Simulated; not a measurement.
**The valence band of TiTe2 as photoemission sees it**

Aim: the valence spectrum of TiTe2 from He I to hard X-rays, and which orbitals make each feature.

What experiments report for this system:
- Band energy, bonding Te 5pxy band along Gamma-A, energy below the Fermi level (non-dispersive, spin-orbit split peak): 1.7 eV (angle-resolved photoemission at normal emission, photon energies 11.5-33 eV; cleaved single crystal; weak peak, vanishing in the middle of the final-state energy range; spin-orbit split, but a single approximate energy is given for the pair). “Three-dimensional band structure of layered TiTe2: Photoemission final-state effects”, 2006, arxiv:cond-mat/0604285.

Calculated with an electronic-structure code; DFT, PBE, plane-wave PAW, default files, scalar-relativistic, in the first sound run; inputs show where later runs differ.

**1. Set-up**

The structure is trigonal, space group P-3m1 (No. 164). Conventional cell: a = 3.777 Å, b = 3.777 Å, c = 6.498 Å, α = 90.00°, β = 90.00°, γ = 120.00°. Nearest to Te lie 3 Ti at 2.77 Å. Ti has 6 Te at 2.77 Å nearest. Farther neighbours and most contacts between anions are not listed.

As a file:

```cif
data_structure
_symmetry_space_group_name_H-M 'P-3m1'
_symmetry_Int_Tables_number 164
_cell_length_a 3.7770
_cell_length_b 3.7770
_cell_length_c 6.4980
_cell_angle_alpha 90.000
_cell_angle_beta 90.000
_cell_angle_gamma 120.000
_cell_volume 80.28
loop_
_atom_site_label
_atom_site_type_symbol
_atom_site_symmetry_multiplicity
_atom_site_Wyckoff_symbol
_atom_site_fract_x
_atom_site_fract_y
_atom_site_fract_z
_atom_site_occupancy
Te1 Te 2 d 0.33333 0.66667 0.73720 1
Ti1 Ti 1 a 0.00000 0.00000 0.00000 1
```

**2. The base run**

First the ground state, then the DOS by atom and shell, which the cross sections turn into spectra. The DOS is taken on a denser mesh than the density.

Input file input.yaml:

```yaml
crystal:
  lattice:
    - [3.777, 0.0, 0.0]
    - [-1.8885, 3.2709779501, 0.0]
    - [0.0, 0.0, 6.498]
  atoms:
    - { symbol: Te, position: [0.3333333333, 0.6666666667, 0.7372] }
    - { symbol: Te, position: [0.6666666667, 0.3333333333, 0.2628] }
    - { symbol: Ti, position: [0.0, 0.0, 0.0] }
kpoints:
  mp_grid: { grid: [12, 12, 4] }
  band_path:
    path:
      - [[0.0, 0.0, 0.0], [0.5, 0.0, 0.0], [0.333333, 0.333333, 0.0], [0.0, 0.0, 0.0], [0.0, 0.0, 0.5], [0.5, 0.0, 0.5], [0.333333, 0.333333, 0.5], [0.0, 0.0, 0.5]]
      - [[0.5, 0.0, 0.5], [0.5, 0.0, 0.0]]
      - [[0.333333, 0.333333, 0.5], [0.333333, 0.333333, 0.0]]
    npoints: 10
scf:
  occupations: { method: fermi_dirac, width: 0.02 }
  n_extra_bands: 10
hamiltonian:
  xc: pbe
  pseudopotentials: { kind: paw }
output:
  forces: true
  stress: true
  dos:
    projected: true
    de: 0.05
    e_range: [-30, 12]
    nscf_kmesh: { grid: [18, 18, 8] }
  fatbands: true
  write_density: true
  write_potential: true
  elf: true
  volumetric_format: npy
```

Command:

```
$ dft run input.yaml --threads 2 --pin off --max-ram 4096MiB --backend cpu --events-out ev --progress --plain --runs-dir out
```

Numbers of over 12 decimals in the logs are rounded to 6 here.

The log of the run:

```text
scf.n_extra_bands = 10 over 22 filled bands (N_el = 44.0): the run solves 32 bands
Engine: dft, x86_64-unknown-linux-gnu
Pseudopotentials: kind: paw
Pseudopotential: Te, paw, valence charge 16, recommended cutoff 420 eV (normal), Te.paw
Pseudopotential: Ti, paw, valence charge 12, recommended cutoff 420 eV (normal), Ti.paw
Functional definition: PBE
  parameter kappa = 0.804
  parameter beta = 0.066725
  exchange = pbe_x(kappa = kappa, mu = beta*pi^2/3)
  correlation = pbe_c(beta = beta)
Crystal: 3 atoms, lattice volume = 80.279 Å³
Basis set: ecut = 420 eV, 1581 PW (Γ), exchange–correlation on 54×54×90 points (8 copies of the dense FFT grid, shifted against one another)
Bands: 32, of which v1, the nominal top of the filled ones, is band 22 counted from 1 (21 counted from 0)
Symmetry: 12 space group operations
Space group: P-3m1 (ITA 164), of the structure as read, at distance tolerance 4.3e-5 Å
k-points: 69 of 576
Non-local potential: Te, projectors of the file, l = 0: 2, l = 1: 2, l = 2: 2, l = 3: 2
Non-local potential: Ti, projectors of the file, l = 0: 3, l = 1: 2, l = 2: 3, l = 3: 1
PAW form: soft (Blöchl's): semilocal exchange-correlation on the pseudo side does not see the compensation charge
PAW one-centre angular grid: Te, 590 points (default); XC on 64 Gauss nodes
PAW one-centre angular grid: Ti, 590 points (default); XC on 64 Gauss nodes
Initial density: superposition of atomic densities (neutral atoms: chi_scale 0, normalization atom), corrected by the library's trained network
Initial wavefunctions: pseudopotential atomic-orbital guess
Functional: x = pbe(κ = 0.804, μ = 0.219515), c = pbe(β = 0.066725)
SCF iter   1: F=—  HF=-16461.677198 eV  |F-HF|=—  |Δ(HF+E_count)|=         —  Δρ=2.85e-3  dr2=1.15e-2  ethr=1.77e-3  ⟨swp⟩=6.2  Hψ=10276  notcnv=0  defer=2
preconditioner: auto → LDOS  [metal: Δε(μ)=0.042 eV  Ē_g=8.954 eV  σ=0.020 eV  W_gap=0.43  n_scr=22 (ndim 8)  ℏωp=16.6 eV  f_vac=0.014  D(μ)=1.78/eV (n_scr^D=10)  β→1.0]
SCF iter   2: F=—  HF=-16461.676974 eV  |F-HF|=—  |Δ(HF+E_count)|=   2.24e-4  Δρ=2.38e-3  dr2=8.40e-3  ethr=2.62e-5  ⟨swp⟩=2.1  Hψ=4562  notcnv=0  defer=317
SCF iter   3: F=—  HF=-16461.675881 eV  |F-HF|=—  |Δ(HF+E_count)|=   1.09e-3  Δρ=3.27e-4  dr2=1.14e-4  ethr=1.91e-5  ⟨swp⟩=2.8  Hψ=2960  notcnv=0  defer=317
SCF iter   4: F=—  HF=-16461.675891 eV  |F-HF|=—  |Δ(HF+E_count)|=   1.03e-5  Δρ=1.00e-4  dr2=1.28e-5  ethr=2.60e-7  ⟨swp⟩=2.9  Hψ=3443  notcnv=0  defer=317
SCF iter   5: F=—  HF=-16461.675875 eV  |F-HF|=—  |Δ(HF+E_count)|=   1.66e-5  Δρ=3.30e-5  dr2=1.03e-6  ethr=2.91e-8  ⟨swp⟩=2.0  Hψ=3337  notcnv=0  defer=317
SCF iter   6: F=—  HF=-16461.675875 eV  |F-HF|=—  |Δ(HF+E_count)|=   3.75e-8  Δρ=1.05e-5  dr2=1.01e-7  ethr=2.35e-9  ⟨swp⟩=2.0  Hψ=3337  notcnv=0  defer=317
SCF iter   7: F=-16461.675875 eV  HF=-16461.675875 eV  |F-HF|=2.50e-9  |Δ(HF+E_count)|=   2.49e-8  Δρ=2.55e-6  dr2=3.42e-9  ethr=2.27e-10  ⟨swp⟩=13.4  Hψ=14620  notcnv=0
SCF 1 converged in 7 iterations: F = -16461.675875 eV  dr2 = 3.42e-9
  greatest PAW one-centre occupation: 0.999 electrons in one spin orbital (limit 2), on the Ti atom at site 2 (counted from 0), in its partial waves of l = 0
NSCF: frozen V_eff on 93 k-points
NSCF: frozen V_eff on 266 k-points
SCF converged after 7 iterations
Free energy (F): -16461.675875 eV
Harris-Foulkes:  -16461.675875 eV  (|F-HF|=2.50e-9)
Internal energy: -16461.673711 eV  (E = F + TS)
E sigma→0 (E₀):  -16461.674793 eV
Entropy (-TS):   -0.002164 eV (-0.721 meV/atom)
Fermi energy:    10.333893 eV
--- Per-component energies (eV) ---
  E_band       = -668.418291
  E_kinetic    = 633.169164
  E_local      = -3434.136714  (includes V_loc(G=0)·N_el)
  E_nonlocal   = -611.956737
  E_hartree    = 2003.331069
  E_xc         = -346.536550
  E_vxc        = -330.936229  (∫ρ·V_xc dr)
  E_paw        = -10372.602030  (= ΣΔE_a)
  E_vpaw       = -931.220815  (= ΣTr[D̂ρ^β])
  E_aug_tail   = -0.000223  (compensation charges beyond the density's cutoff)
  E_ewald      = -4332.941691
  E_smearing   = -0.002164  (= −TS)
  E_closure    = -0.000000  (closes the sum)
  Σ components = -16461.675875   (vs F -16461.675875, Δ=0.00e0)
--- Forces (eV/Å), atoms counted from 1 ---
  atom   1  Te     0.00000000    -0.00000000    -0.01969267
  atom   2  Te     0.00000000     0.00000000     0.01969267
  atom   3  Ti    -0.00000000    -0.00000000     0.00000000
  max |Σ_I F_I| component: 1.31e-30 eV/Å
--- Stress (GPa, compression-positive) ---
        0.649127      -0.000000      -0.000000
        0.000000       0.649127       0.000000
       -0.000000      -0.000000       1.349771
  P = ⅓ Tr σ = 0.8827 GPa (8.827 kbar)
--- Band table (eV; the first three rows and the last of 69) ---
  k-point 0: bands = [... 18 lower, 8.5946, 10.6291, 10.6747, 10.6747, 10.8382, 11.3381, 11.3381, 13.3293, ... 6 higher]
  k-point 1: bands = [... 18 lower, 8.6295, 9.2524, 10.6689, 10.6689, 11.1711, 11.1711, 11.2243, 13.5501, ... 6 higher]
  k-point 2: bands = [... 18 lower, 8.6666, 8.6666, 10.6640, 10.6640, 11.0212, 11.0212, 11.2991, 13.7599, ... 6 higher]
  k-point 68: bands = [... 18 lower, 6.5819, 7.0521, 8.5645, 8.5645, 11.2649, 11.2712, 11.2712, 13.2643, ... 6 higher]
```

The job ended after 20 s (2 threads of Intel Xeon Platinum 8259CL at 2.50GHz (Skylake/Cascade Lake), shared host; peak memory 0.69 GiB).

This step gave:

| Item | Value |
| --- | --- |
| free energy | -16461.6759 eV |
| energy at zero smearing | -16461.6748 eV |
| smearing term TS | 0.002164 eV |
| Fermi energy | 10.33 eV |
| symmetry operations | 12 |
| pressure | 0.8827 GPa |
| zero of energy | Fermi level |
| share of occupied states in no projected shell | 0.0117 of the occupied states in the window |
| DOS at the Fermi level | 1.435 states/eV/cell |

Electronic bands along the path, in eV, zero at the Fermi level; # counts the bands kept:

| point | #5 | #6 | #7 | #8 | #9 | #10 | #11 | #12 |
| --- | --- | --- | --- | --- | --- | --- | --- | --- |
| Γ | -1.71 | 0.32 | 0.37 | 0.37 | 0.53 | 1.03 | 1.03 | 3.02 |
| halfway | -2.40 | -1.67 | -0.69 | -0.61 | 0.16 | 1.16 | 1.21 | 2.88 |
| M | -2.75 | -2.44 | -1.78 | -1.17 | -0.01 | 1.12 | 1.45 | 2.38 |
| halfway | -2.71 | -2.62 | -2.32 | -2.01 | 0.75 | 1.18 | 1.40 | 2.35 |
| K | -3.69 | -2.40 | -2.38 | -2.38 | 0.95 | 1.40 | 1.40 | 2.03 |
| halfway | -2.80 | -1.97 | -1.53 | -0.70 | 0.39 | 1.27 | 1.43 | 2.17 |
| Γ | -1.71 | 0.32 | 0.37 | 0.37 | 0.53 | 1.03 | 1.03 | 3.02 |
| halfway | -1.68 | -1.05 | 0.36 | 0.36 | 0.86 | 0.86 | 0.92 | 3.24 |
| A | -1.64 | -1.64 | 0.36 | 0.36 | 0.71 | 0.71 | 0.99 | 3.45 |
| halfway | -2.21 | -1.71 | -1.48 | -0.62 | 0.24 | 1.38 | 1.54 | 2.20 |
| L | -2.44 | -2.06 | -1.02 | -0.65 | -0.30 | 1.11 | 1.43 | 2.57 |
| halfway | -2.65 | -2.58 | -1.76 | -1.36 | 0.37 | 1.15 | 1.30 | 2.36 |
| H | -3.73 | -3.25 | -1.74 | -1.74 | 0.96 | 0.96 | 0.96 | 2.96 |
| halfway | -2.19 | -1.71 | -1.60 | -1.46 | 0.62 | 1.01 | 1.62 | 2.21 |
| A | -1.64 | -1.64 | 0.36 | 0.36 | 0.71 | 0.71 | 0.99 | 3.45 |
| jump to L | -2.44 | -2.06 | -1.02 | -0.65 | -0.30 | 1.11 | 1.43 | 2.57 |
| halfway | -2.62 | -1.95 | -1.71 | -0.89 | -0.08 | 1.12 | 1.44 | 2.77 |
| M | -2.75 | -2.44 | -1.78 | -1.17 | -0.01 | 1.12 | 1.45 | 2.38 |
| jump to H | -3.73 | -3.25 | -1.74 | -1.74 | 0.96 | 0.96 | 0.96 | 2.96 |
| halfway | -3.92 | -2.75 | -2.04 | -2.04 | 0.95 | 1.14 | 1.14 | 2.48 |
| K | -3.69 | -2.40 | -2.38 | -2.38 | 0.95 | 1.40 | 1.40 | 2.03 |

Of the projections kept (Te s, Te p, Ti s, Ti d, not projected), the largest for each band there; the rest of the weight can lie on other orbitals:

| point | #5 | #6 | #7 | #8 | #9 | #10 | #11 | #12 |
| --- | --- | --- | --- | --- | --- | --- | --- | --- |
| Γ | Ti d 0.58 | Ti d 0.88 | Ti d 0.98 | Ti d 0.98 | Te p 0.98 | Te p 0.98 | Te p 0.98 | Te p 0.58 |
| M | Te p 0.97 | Te p 0.54 | Ti d 0.52 | Te p 0.97 | Ti d 0.79 | Ti d 1.00 | Ti d 0.90 | Ti d 0.52 |
| K | Te p 0.77 | Te p 0.97 | Te p 0.76 | Te p 0.76 | Ti d 0.91 | Ti d 0.79 | Ti d 0.79 | Ti d 0.70 |
| Γ | Ti d 0.58 | Ti d 0.88 | Ti d 0.98 | Ti d 0.98 | Te p 0.98 | Te p 0.98 | Te p 0.98 | Te p 0.58 |
| A | Ti d 0.61 | Ti d 0.61 | Ti d 0.98 | Ti d 0.98 | Te p 0.99 | Te p 0.99 | Ti d 0.74 | Te p 0.61 |
| L | Te p 0.62 | Te p 0.56 | Te p 0.94 | Te p 0.96 | Ti d 0.88 | Ti d 1.00 | Ti d 0.91 | Ti d 0.54 |

The DOS has structure finer than the step of the table below, so its rows give means over 0.5 eV, whole bins alone (the curve runs from -13.9 to 7.28 eV). Peaks (eV: height): total -10.43: 6.74, -1.73: 5.34, 0.47: 3.61, 1.18: 9.54; Te 5p -4.12: 2.84, -2.52: 2.45, -1.82: 3.11, 1.18: 1.67; Ti 3d -1.73: 2.09, 0.47: 2.90, 1.18: 7.68, 2.27: 1.85; Te 5s -10.43: 6.14; Ti 4s -11.93: 0.201, -4.33: 0.262, 5.28: 0.320, 6.88: 0.277.

* holds the states left over by the projection beside any projected weight of its own. The DOS by E, zero at the Fermi level; means over each step; values in states/eV/cell:

| E (eV) | total | Te 5p | Ti 3d | Te 5s | Ti 4s | Ti 4p* |
| --- | --- | --- | --- | --- | --- | --- |
| -13.0 | 0 | 0 | 0 | 0 | 0 | 0 |
| -12.5 | 0.0890 | 0.00103 | 5.6e-5 | 0.0569 | 0.0310 | 4.2e-5 |
| -12.0 | 0.602 | 0.0194 | 0.00147 | 0.406 | 0.173 | 0.00114 |
| -11.5 | 1.09 | 0.0535 | 0.0119 | 0.841 | 0.175 | 0.00439 |
| -11.0 | 2.38 | 0.0959 | 0.0758 | 2.05 | 0.144 | 0.0118 |
| -10.5 | 3.82 | 0.0739 | 0.215 | 3.45 | 0.0673 | 0.0173 |
| -10.0 | 0.0212 | 2.2e-4 | 0.00157 | 0.0193 | 5.6e-5 | 7.5e-5 |
| -9.5 | 0 | 0 | 0 | 0 | 0 | 0 |
| -9.0 | 0 | 0 | 0 | 0 | 0 | 0 |
| -8.5 | 0 | 0 | 0 | 0 | 0 | 0 |
| -8.0 | 0 | 0 | 0 | 0 | 0 | 0 |
| -7.5 | 0 | 0 | 0 | 0 | 0 | 0 |
| -7.0 | 0 | 0 | 0 | 0 | 0 | 0 |
| -6.5 | 0 | 0 | 0 | 0 | 0 | 0 |
| -6.0 | 0 | 0 | 0 | 0 | 0 | 0 |
| -5.5 | 0.00175 | 0.00137 | 1.5e-4 | 6.1e-5 | 1.6e-4 | 6.3e-6 |
| -5.0 | 0.669 | 0.495 | 0.0710 | 0.0139 | 0.0849 | 0.00384 |
| -4.5 | 2.09 | 1.63 | 0.201 | 0.0538 | 0.191 | 0.0200 |
| -4.0 | 2.87 | 2.31 | 0.316 | 0.0847 | 0.124 | 0.0355 |
| -3.5 | 1.51 | 1.14 | 0.198 | 0.0726 | 0.0806 | 0.0203 |
| -3.0 | 2.09 | 1.59 | 0.311 | 0.0681 | 0.0737 | 0.0430 |
| -2.5 | 3.14 | 2.26 | 0.724 | 0.0499 | 0.0411 | 0.0656 |
| -2.0 | 4.26 | 2.68 | 1.40 | 0.0718 | 0.0297 | 0.0701 |
| -1.5 | 3.64 | 2.37 | 1.10 | 0.0731 | 0.0243 | 0.0714 |
| -1.0 | 2.16 | 1.56 | 0.496 | 0.0378 | 0.0119 | 0.0551 |
| -0.5 | 1.04 | 0.640 | 0.362 | 0.0131 | 0.00318 | 0.0235 |
| 0.0 | 1.47 | 0.378 | 1.02 | 0.0171 | 0.00960 | 0.0433 |
| 0.5 | 2.64 | 0.415 | 2.12 | 0.0293 | 0.0213 | 0.0618 |
| 1.0 | 4.17 | 0.790 | 3.27 | 0.0237 | 0.0294 | 0.0518 |
| 1.5 | 4.22 | 0.836 | 3.26 | 0.0201 | 0.0665 | 0.0393 |
| 2.0 | 1.34 | 0.380 | 0.836 | 0.0421 | 0.0135 | 0.0685 |
| 2.5 | 3.23 | 1.17 | 1.74 | 0.0718 | 0.0571 | 0.195 |
| 3.0 | 3.06 | 1.29 | 1.51 | 0.0634 | 0.0375 | 0.157 |
| 3.5 | 0.401 | 0.167 | 0.200 | 0.0114 | 0.00422 | 0.0182 |
| 4.0 | 0.0874 | 0.00916 | 0.00332 | 0.00107 | 0.0235 | 0.0504 |
| 4.5 | 0.581 | 0.0628 | 0.0264 | 0.0114 | 0.135 | 0.346 |
| 5.0 | 1.35 | 0.150 | 0.0519 | 0.0271 | 0.294 | 0.825 |
| 5.5 | 1.74 | 0.153 | 0.0514 | 0.0318 | 0.297 | 1.20 |
| 6.0 | 2.10 | 0.139 | 0.0465 | 0.0302 | 0.252 | 1.63 |
| 6.5 | 2.46 | 0.138 | 0.0472 | 0.0442 | 0.235 | 2.00 |
| 7.0 | 2.33 | 0.121 | 0.0366 | 0.0457 | 0.210 | 1.92 |

Sums over each group's atoms; a table of it gives point samples, which can step over narrow peaks. Table of DOS of the group by E, zero at the Fermi level; values in states/eV:

| E (eV) | Te1: Te 5p | Ti3: Ti 3d | Te1: Te 5s | Ti3: Ti 4s |
| --- | --- | --- | --- | --- |
| -13 | 0 | 0 | 0 | 0 |
| -12 | 0.0193 | 0.00136 | 0.412 | 0.178 |
| -11 | 0.0962 | 0.0681 | 1.96 | 0.143 |
| -10 | 0 | 0 | 0 | 0 |
| -9 | 0 | 0 | 0 | 0 |
| -8 | 0 | 0 | 0 | 0 |
| -7 | 0 | 0 | 0 | 0 |
| -6 | 0 | 0 | 0 | 0 |
| -5 | 0.467 | 0.0665 | 0.0129 | 0.0806 |
| -4 | 2.36 | 0.326 | 0.0860 | 0.119 |
| -3 | 1.61 | 0.309 | 0.0715 | 0.0772 |
| -2 | 2.68 | 1.38 | 0.0716 | 0.0298 |
| -1 | 1.59 | 0.498 | 0.0380 | 0.0120 |
| 0 | 0.372 | 0.988 | 0.0164 | 0.00905 |
| 1 | 0.719 | 2.97 | 0.0226 | 0.0245 |
| 2 | 0.321 | 0.745 | 0.0396 | 0.0108 |
| 3 | 1.34 | 1.56 | 0.0649 | 0.0376 |
| 4 | 0.00700 | 0.00230 | 7.0e-4 | 0.0186 |
| 5 | 0.155 | 0.0536 | 0.0276 | 0.302 |
| 6 | 0.138 | 0.0455 | 0.0291 | 0.248 |
| 7 | 0.123 | 0.0360 | 0.0482 | 0.215 |

This run's widths, added to any smearing of the DOS itself: Gaussian 0.3 eV, Lorentzian 0.2 eV plus 0.03 an eV of depth. The intensity by binding energy, zero at the Fermi level; values in % of the maximum within 13 eV:

| binding energy (eV) | 21.2 eV | 100 eV | 900 eV | 1486.7 eV | 5414.7 eV |
| --- | --- | --- | --- | --- | --- |
| -1.0 | 1.50 | 1.44 | 1.66 | 1.54 | 1.08 |
| -0.5 | 2.97 | 3.15 | 2.94 | 2.66 | 1.82 |
| 0.0 | 16.4 | 21.1 | 12.8 | 10.7 | 6.86 |
| 0.5 | 28.9 | 28.8 | 28.7 | 26.3 | 17.8 |
| 1.0 | 49.9 | 41.3 | 56.4 | 53.3 | 36.9 |
| 1.5 | 81.0 | 75.6 | 85.5 | 79.3 | 54.4 |
| 2.0 | 93.2 | 90.1 | 95.5 | 87.9 | 59.9 |
| 2.5 | 68.2 | 55.1 | 78.4 | 74.4 | 51.6 |
| 3.0 | 44.8 | 29.8 | 58.1 | 56.4 | 40.0 |
| 3.5 | 34.9 | 21.1 | 48.1 | 47.1 | 33.8 |
| 4.0 | 49.1 | 26.1 | 69.2 | 68.3 | 48.8 |
| 4.5 | 36.5 | 18.7 | 52.6 | 51.9 | 37.1 |
| 5.0 | 15.0 | 8.21 | 21.6 | 21.3 | 15.2 |
| 5.5 | 3.81 | 2.28 | 5.68 | 5.58 | 4.09 |
| 6.0 | 1.83 | 1.23 | 2.97 | 2.92 | 2.23 |
| 6.5 | 1.18 | 0.882 | 2.19 | 2.16 | 1.73 |
| 7.0 | 0.859 | 0.729 | 1.93 | 1.92 | 1.62 |
| 7.5 | 0.679 | 0.675 | 1.95 | 1.95 | 1.73 |
| 8.0 | 0.579 | 0.701 | 2.25 | 2.26 | 2.08 |
| 8.5 | 0.541 | 0.835 | 2.95 | 2.98 | 2.84 |
| 9.0 | 0.585 | 1.19 | 4.53 | 4.60 | 4.48 |
| 9.5 | 0.834 | 2.20 | 8.83 | 8.99 | 8.90 |
| 10.0 | 2.16 | 6.86 | 27.8 | 28.3 | 28.3 |
| 10.5 | 6.63 | 22.2 | 91.8 | 93.7 | 93.8 |
| 11.0 | 4.54 | 16.7 | 76.1 | 77.8 | 77.5 |
| 11.5 | - | 8.27 | 41.6 | 42.5 | 41.9 |
| 12.0 | - | 4.24 | 22.2 | 22.6 | 22.1 |
| 12.5 | - | 1.83 | 9.23 | 9.40 | 9.19 |
| 13.0 | - | 0.855 | 3.97 | 4.04 | 3.95 |
| 13.5 | - | 0.533 | 2.34 | 2.38 | 2.32 |

Maxima picked by a test of local sharpness, so broad peaks and shoulders can be missing; peaks within 0.45 eV of a curve's cut are left out. Valence peaks, by row:

| photon energy (eV) | binding energy (eV) | height (% of the maximum within 13 eV) | main shell | its share (%) |
| --- | --- | --- | --- | --- |
| 21.2 | 10.6 | 6.924 | Ti 3d | 65.38 |
| 21.2 | 4.1 | 50.34 | Te 5p | 79.2 |
| 21.2 | 1.8 | 100 | Te 5p | 50.61 |
| 100 | 10.6 | 23.32 | Te 5s | 61.42 |
| 100 | 4.05 | 26.29 | Ti 3d | 73.07 |
| 100 | 1.8 | 100 | Ti 3d | 91.5 |
| 900 | 10.65 | 97.97 | Te 5s | 95.01 |
| 900 | 4.1 | 71.37 | Te 5p | 88.02 |
| 900 | 1.8 | 100 | Te 5p | 79.72 |
| 1487 | 10.65 | 100 | Te 5s | 96.1 |
| 1487 | 4.1 | 70.43 | Te 5p | 90.99 |
| 1487 | 1.8 | 91.42 | Te 5p | 88.96 |
| 5415 | 10.65 | 100 | Te 5s | 97.68 |
| 5415 | 4.1 | 50.35 | Te 5p | 90.98 |
| 5415 | 1.8 | 62.05 | Te 5p | 93.7 |

Shapes are the site's partial DOS without matrix elements, which overweights lines from ligand s bands. Intensity, Ti L-alpha against emission energy less the core level's binding energy, zero at the Fermi level; read off at these points:

emission energy less the core level's binding energy (eV), intensity, Ti L-alpha (% of the unpolarised maximum) and a bar:
```
   -13.50        0.2 
   -13.00        0.3 
   -12.50        0.5 
   -12.00        0.9 
   -11.50        2.3 #
   -11.00        6.1 ##
   -10.62        9.0 ###
   -10.50        8.8 ###
   -10.00        3.6 #
    -9.50        1.2 
    -9.00        0.7 
    -8.50        0.5 
    -8.00        0.5 
    -7.50        0.5 
    -7.00        0.6 
    -6.50        0.8 
    -6.00        1.2 
    -5.50        2.4 #
    -5.00        7.4 ##
    -4.50       16.0 #####
    -4.00       22.1 #######
    -3.50       20.6 ######
    -3.00       30.2 #########
    -2.50       57.9 #################
    -2.00       94.2 ############################
    -1.82       99.9 ##############################
    -1.50       80.7 ########################
    -1.00       44.6 #############
    -0.50       32.5 ##########
     0.00       22.1 #######
     0.50        4.7 #
     1.00        1.7
```

The broadened DOS, unweighted empty DOS by E, zero at the Fermi level; read off at these points:

| E (eV) | broadened DOS, unweighted empty DOS (states/eV/cell) |
| --- | --- |
| -0.93 | 1.7e-5 |
| -0.62 | 0.00337 |
| -0.42 | 0.0437 |
| -0.12 | 0.545 |
| -0.03 | 0.928 |
| 0.07 | 1.39 |
| 0.38 | 2.49 |
| 0.68 | 2.35 |
| 0.88 | 3.00 |
| 1.18 | 5.73 |
| 1.27 | 5.91 |
| 1.48 | 4.39 |
| 1.68 | 2.16 |
| 1.98 | 1.45 |
| 2.17 | 2.30 |
| 2.48 | 3.12 |
| 2.67 | 3.24 |
| 2.77 | 3.23 |
| 2.98 | 2.96 |
| 3.27 | 1.66 |
| 3.58 | 0.339 |
| 3.77 | 0.0765 |
| 4.08 | 0.160 |
| 4.28 | 0.340 |
| 4.58 | 0.700 |
| 4.88 | 1.16 |
| 5.08 | 1.41 |
| 5.38 | 1.66 |
| 5.67 | 1.82 |
| 5.88 | 1.97 |
| 6.17 | 2.31 |
| 6.38 | 2.44 |
| 6.67 | 2.39 |

Electrostatic potential energy in the ac plane at fractional y = 0.000, with atoms of Ti within 0.2 Å of it. With pseudopotentials it is smooth inside the atoms' cores, unlike the true potential.

Ten even steps from '0' (-28 eV) to '9' (15 eV), each cell a mean:
```
00147899987300
01268899987520
33578899988753
77888888888877
88898877788988
99998776788999
99998876788999
99999877789999
99999888899999
99999999999999
99999999999999
99999999999999
99999999999999
99999999999999
99999988899999
99999887889999
99998876788999
99998766788999
89998877788999
77888888888887
45688888888764
01368899988531
00157899987310
00047899987300
```
Columns run along a (3.8 Å; values clipped at the 3rd and 97th percentile), rows up along c (6.5 Å). Atoms in or near the plane, at fractional coordinates: Ti at (0.00, 0.00).

(Part 1 of 4 ends here.)

[Logs are printed without paths, hosts, clocks, repeated set-up lines and the standing remarks that a program may print on its own settings, such as how far it seeks lower states.]

[Hosts, paths, dates, database ids (printed as entryN), source tags and the programs' standing remarks are cut or masked in the printed files.]

[Maps of the electrostatic potential energy from the program leave out the sawtooth potential of an applied field or a dipole correction, so their vacuum need not be flat; work functions include it.]

[Peak lists hold at most the 14 tallest peaks of each spectrum; further lines can be left out.]
